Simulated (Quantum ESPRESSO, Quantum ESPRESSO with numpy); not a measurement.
# Carriers in MoSe2, part 2 of 2

How do electrons and holes move in MoSe2? Find the band edges, their curvature and the transport coefficients against doping.

Quantum ESPRESSO 7.5; DFT PBE, scalar-relativistic, plane waves, PseudoDojo norm-conserving pseudopotentials.

So far, gap (eV): step 7 (curvature at the band edges) 0.846.

The database entry behind the starting cell has ideal inner coordinates that were not refined, so it need not match the best structure at ambient conditions.

### 8. Transport from the interpolated bands (continued)

Rigid bands, constant relaxation time; rows that the mesh does not resolve are left out; y agrees with x. Transport, by row, the first 40 of 48 rows:

```csv
T (K),"doping (cm^-3, + holes)",mu - E_VBM (eV),S x (uV/K),S z (uV/K),sigma/tau x (1/(Ω m s)),sigma/tau z (1/(Ω m s)),kappa_e/tau x (W/(m K s)),kappa_e/tau z (W/(m K s)),S² sigma/tau x (W/(m K² s)),S² sigma/tau z (W/(m K² s)),"R_H, B along z (cm³/C)",Lorenz number (1e-8 V²/K²),conductivity mass (m_e),minority/majority carriers,mean S with tau ~ 1/DOS (uV/K)
300,-1.00e21,0.9503,-86.1,-98.5,4.38e19,3.06e19,2.59e14,1.98e14,3.25e11,2.97e11,-0.00632,2.02,0.715,2.80e-18,-65.4
300,-3.00e20,0.8848,-171.8,-174.1,1.39e19,9.37e18,7.46e13,5.71e13,4.10e11,2.84e11,-0.021,1.85,0.682,1.20e-16,-129.7
300,-1.00e20,0.8457,-258.1,-255.6,4.67e18,3.21e18,2.51e13,1.91e13,3.11e11,2.10e11,-0.0625,1.84,0.674,1.60e-15,-197.6
300,-3.00e19,0.8104,-357.4,-353.8,1.40e18,9.73e17,7.61e12,5.74e12,1.79e11,1.22e11,-0.207,1.85,0.671,2.10e-14,-289.3
300,-1.00e19,0.7808,-450.6,-446.8,4.68e17,3.25e17,2.55e12,1.91e12,9.49e10,6.49e10,-0.621,1.85,0.671,2.00e-13,-380.2
300,-3.00e18,0.7493,-553.8,-549.9,1.40e17,9.77e16,7.65e11,5.74e11,4.30e10,2.95e10,-2.07,1.85,0.67,2.20e-12,-482.7
300,-1.00e18,0.7207,-648.3,-644.4,4.68e16,3.26e16,2.55e11,1.91e11,1.97e10,1.35e10,-6.21,1.85,0.67,2.00e-11,-577
300,-1.00e17,0.6611,-846.6,-842.8,4.68e15,3.26e15,2.55e10,1.91e10,3.35e9,2.31e9,-62.1,1.85,0.67,2.00e-9,-775.2
300,1.00e17,0.1435,672.7,686.7,3.75e15,2.84e15,1.95e10,1.36e10,1.70e9,1.34e9,62.5,1.69,0.819,2.00e-9,644.6
300,1.00e18,0.0836,474.5,488.2,3.75e16,2.84e16,1.95e11,1.36e11,8.43e9,6.77e9,6.25,1.7,0.818,2.00e-11,446.3
300,3.00e18,0.0543,380.2,393.5,1.12e17,8.57e16,5.90e11,4.13e11,1.63e10,1.33e10,2.08,1.71,0.817,2.10e-12,352
300,1.00e19,0.0202,277.9,289.4,3.75e17,2.91e17,2.01e12,1.41e12,2.90e10,2.43e10,0.625,1.74,0.812,1.70e-13,249.5
300,3.00e19,-0.017,188,194.8,1.12e18,9.05e17,6.37e12,4.54e12,3.97e10,3.43e10,0.209,1.83,0.804,1.30e-14,158.8
300,1.00e20,-0.0788,103.9,97.1,3.71e18,3.10e18,2.39e13,1.70e13,4.00e10,2.92e10,0.0627,2.05,0.804,3.70e-16,71.4
300,3.00e20,-0.1789,59.6,38,1.06e19,6.98e18,7.56e13,5.35e13,3.75e10,1.01e10,0.0211,2.43,0.904,2.60e-18,15.1
300,1.00e21,-0.3675,31.1,38,3.26e19,2.37e19,2.35e14,1.66e14,3.15e10,3.42e10,0.00641,2.38,0.951,5.20e-22,22.1
600,-1.00e21,0.9292,-141.9,-162.2,3.92e19,3.02e19,3.78e14,3.42e14,7.91e11,7.95e11,-0.00646,1.69,0.778,1.00e-9,-109.2
600,-3.00e20,0.8412,-238.9,-255.4,1.25e19,9.18e18,1.13e14,1.01e14,7.15e11,5.99e11,-0.0214,1.59,0.741,1.90e-8,-199.2
600,-1.00e20,0.7768,-331.4,-346.3,4.24e18,3.08e18,3.75e13,3.35e13,4.66e11,3.69e11,-0.064,1.56,0.731,1.90e-7,-287.4
600,-3.00e19,0.7118,-434.4,-448.6,1.28e18,9.26e17,1.12e13,1.00e13,2.41e11,1.86e11,-0.213,1.56,0.728,2.30e-6,-388.4
600,-1.00e19,0.6542,-528.8,-542.8,4.27e17,3.09e17,3.76e12,3.35e12,1.19e11,9.11e10,-0.639,1.56,0.727,2.10e-5,-482
600,-3.00e18,0.5917,-632.1,-646,1.28e17,9.28e16,1.17e12,1.04e12,5.12e10,3.87e10,-2.13,1.62,0.726,2.30e-4,-583
600,-1.00e18,0.5349,-723.7,-737.4,4.29e16,3.10e16,5.28e11,4.53e11,2.25e10,1.69e10,-6.34,2.15,0.725,0.0021,-656.6
600,-1.00e17,0.4242,-703.4,-704.1,5.68e15,4.14e15,1.20e12,9.28e11,2.81e9,2.05e9,-38,35.7,-,0.15,-2.1
600,1.00e17,0.3263,474.4,480.8,5.06e15,3.88e15,1.34e12,9.82e11,1.14e9,8.96e8,30.6,43.6,-,0.15,659.9
600,1.00e18,0.2153,558.1,550.5,3.67e16,2.84e16,5.97e11,4.12e11,1.14e10,8.61e9,6.23,2.63,0.832,0.0021,513.2
600,3.00e18,0.1579,467.7,459.8,1.10e17,8.48e16,1.32e12,8.94e11,2.40e10,1.79e10,2.1,1.94,0.834,2.30e-4,419.3
600,1.00e19,0.0935,365.4,356.7,3.65e17,2.83e17,4.25e12,2.88e12,4.88e10,3.60e10,0.629,1.87,0.835,2.00e-5,316.2
600,3.00e19,0.0304,273.6,263.1,1.09e18,8.44e17,1.29e13,8.86e12,8.18e10,5.84e10,0.21,1.91,0.838,1.90e-6,223.2
600,1.00e20,-0.0532,180.4,165.5,3.59e18,2.72e18,4.51e13,3.20e13,1.17e11,7.44e10,0.0631,2.06,0.854,1.20e-7,126.5
600,3.00e20,-0.1627,113.8,104.2,1.04e19,6.99e18,1.40e14,1.04e14,1.34e11,7.59e10,0.0212,2.31,0.915,4.60e-9,60.6
600,1.00e21,-0.3599,65.1,65.1,3.25e19,2.30e19,4.78e14,2.78e14,1.38e11,9.75e10,0.00639,2.34,0.961,3.10e-11,31.9
900,-1.00e21,0.8916,-178.3,-203.6,3.40e19,2.85e19,4.12e14,4.18e14,1.08e12,1.18e12,-0.00679,1.43,0.876,1.20e-6,-141.6
900,-3.00e20,0.778,-278.4,-302.2,1.09e19,8.72e18,1.26e14,1.26e14,8.41e11,7.96e11,-0.0224,1.38,0.833,1.70e-5,-239.3
900,-1.00e20,0.6869,-371.8,-395,3.68e18,2.92e18,4.30e13,4.28e13,5.09e11,4.56e11,-0.0671,1.39,0.822,1.70e-4,-330.4
900,-3.00e19,0.5915,-472.8,-495.8,1.12e18,8.82e17,1.60e13,1.51e13,2.49e11,2.17e11,-0.222,1.68,0.817,0.0019,-418.1
900,-1.00e19,0.5069,-547.2,-571.3,3.83e17,3.03e17,1.41e13,1.16e13,1.15e11,9.88e10,-0.629,4.14,0.804,0.017,-396.8
900,-3.00e18,0.424,-499.3,-531,1.48e17,1.16e17,2.71e13,2.07e13,3.68e10,3.26e10,-1.3,20.3,-,0.14,-1
900,-1.00e18,0.3771,-292.1,-332.6,1.03e17,7.99e16,3.75e13,2.87e13,8.82e9,8.84e9,-0.976,40.2,-,0.48,281.6
900,-1.00e17,0.3513,-110.6,-153.2,9.60e16,7.34e16,4.03e13,3.11e13,1.18e9,1.72e9,-0.281,46.8,-,0.93,373.3
```

Mean of the diagonal. Table of Seebeck coefficient by p-type doping:

```csv
p-type doping (cm^-3),300 K (μV/K),600 K (μV/K),900 K (μV/K)
1.0e17,677,476,-80.5
1.0e18,479,556,107
3.0e18,385,465,333
1.0e19,282,362,397
3.0e19,190,270,326
1.0e20,102,176,232
3.0e20,52.4,111,157
1.0e21,33.4,65.1,95.1
```

The density of states has structure finer than the step of the table below, so its rows give means over 0.1 eV, whole bins alone (the curve runs from -1.5 to 2.34 eV). Peaks (eV: height): -1.32: 10.4, 1.40: 12.0, 1.72: 13.2, 1.98: 8.26, 2.16: 9.68.

Table of density of states by energy, zero at the valence-band maximum; means over each step:

```csv
energy (eV),density of states (states/eV/cell)
-1.4,5.27
-1.3,8.46
-1.2,6.79
-1.1,5.55
-1.0,4.51
-0.9,3.86
-0.8,2.90
-0.7,2.46
-0.6,1.43
-0.5,0.769
-0.4,0.550
-0.3,0.489
-0.2,0.358
-0.1,0.201
0.0,0.0623
0.1,0
0.2,0
0.3,0
0.4,0
0.5,0
0.6,0
0.7,0
0.8,0.0234
0.9,1.10
1.0,2.01
1.1,2.99
1.2,4.39
1.3,5.12
1.4,9.02
1.5,5.57
1.6,6.16
1.7,10.1
1.8,8.92
1.9,6.77
2.0,6.73
2.1,6.54
2.2,8.06
```

The hot, lightly doped rows show conduction by both carriers. Its onset is set by the gap, which a semilocal level does not get right.

Settings: bands on 18×18×4 points, 759 star functions (5 a point), sums on 120×120×24; no shift of the gap.

The thermal density-of-states mass of electrons, 3.0 mₑ, differs from 2.0 mₑ from the curvature and the valley count: further valleys within a few kT add their states.

### 9. Results

| Property | Result |
| --- | --- |
| gap | 0.846 eV, indirect |
| valence-band maximum | Γ |
| conduction-band minimum | Γ–K at 0.55 |
| electron masses (mₑ) | 0.49, 0.557, 0.821 |
| electron valleys | 6 |
| hole masses (mₑ) | 0.756, 0.756, 1.29 |
| Seebeck coefficient at 300 K, n-type 1e19 cm⁻³ (x, y, z) | -451, -451, -447 µV/K |
| Seebeck coefficient at 300 K, p-type 1e19 cm⁻³ (x, y, z) | 278, 278, 289 µV/K |

MoSe2 has an indirect gap of 0.85 eV at this level, from Γ to Γ–K at 0.55, with conductivity masses of 0.59 mₑ (from the curvature) for electrons and 0.88 mₑ for holes. The conduction valley is anisotropic: its heaviest mass is 1.7 times its lightest. A second conduction valley lies only 0.037 eV higher, within a few kT at 300 K, so it holds a share of the electrons that grows with its mass, and the mass of the lowest valley alone does not describe them. At 1e20 cm⁻³ and 300 K the power factor over τ is larger for electrons, by a factor of 7.6; equal relaxation times are assumed, which favours heavy bands. At low doping and high temperature, carriers excited across this gap cut the Seebeck coefficient and raise the Lorenz number. Between 1e17 and 1e18 cm⁻³ the Seebeck coefficient of holes falls by 198 µV/K, the (k/e) ln 10 = 198 µV/K a decade of a non-degenerate gas. Semilocal functionals usually give gaps that are too small, and light masses that are too light along with them. Spin–orbit coupling is left out, which can shift and split bands of the heavier elements.

Comparison with the measured values:

```
                 quantity  measured  PBE PseudoDojo norm-conserving, Quantum ESPRESSO
band gap (least gap) (eV)      1.16                                   0.85 (-0.31 eV)
```

Measured values from arxiv:2208.02505 (2022).

How well it matches: The band gap is off by -0.31 eV: fair agreement. Local and semilocal functionals usually give gaps below the measured ones. An optical gap can lie under the band gap by the exciton's binding. Zero-point and thermal motion shift the measured gap.

Measured cost of this study's runs, whether or not they are used above (Quantum ESPRESSO's pw.x, PBE, MoSe2, 6 atoms, cutoff 86 Ry), all on 4 MPI ranks of AMD EPYC (Zen 3), shared host:

| run | k-mesh | dense mesh | runs | wall time |
| --- | --- | --- | --- | --- |
| SCF | 6×6×2 | – | 1 | 83 s |
| SCF | 9×9×2 | – | 1 | 4.3 min |
| states at fixed density | 18×18×4 | 18×18×4 | 1 | 6.1 min |
| bands at fixed density | – | – | 3 | 65 s to 11 min each |

Each time is that of one step. Some steps read the files of earlier runs, which need not all be listed here.

[Launcher and loader lines and one remark on files are left out of these logs.]

[Logs are printed without paths, hosts, clocks, repeated set-up lines and the standing remarks that a program may print on its own settings, such as how far it seeks lower states.]

[Hosts, paths, dates, database ids (printed as entryN), source tags and the programs' standing remarks are cut or masked in the printed files.]
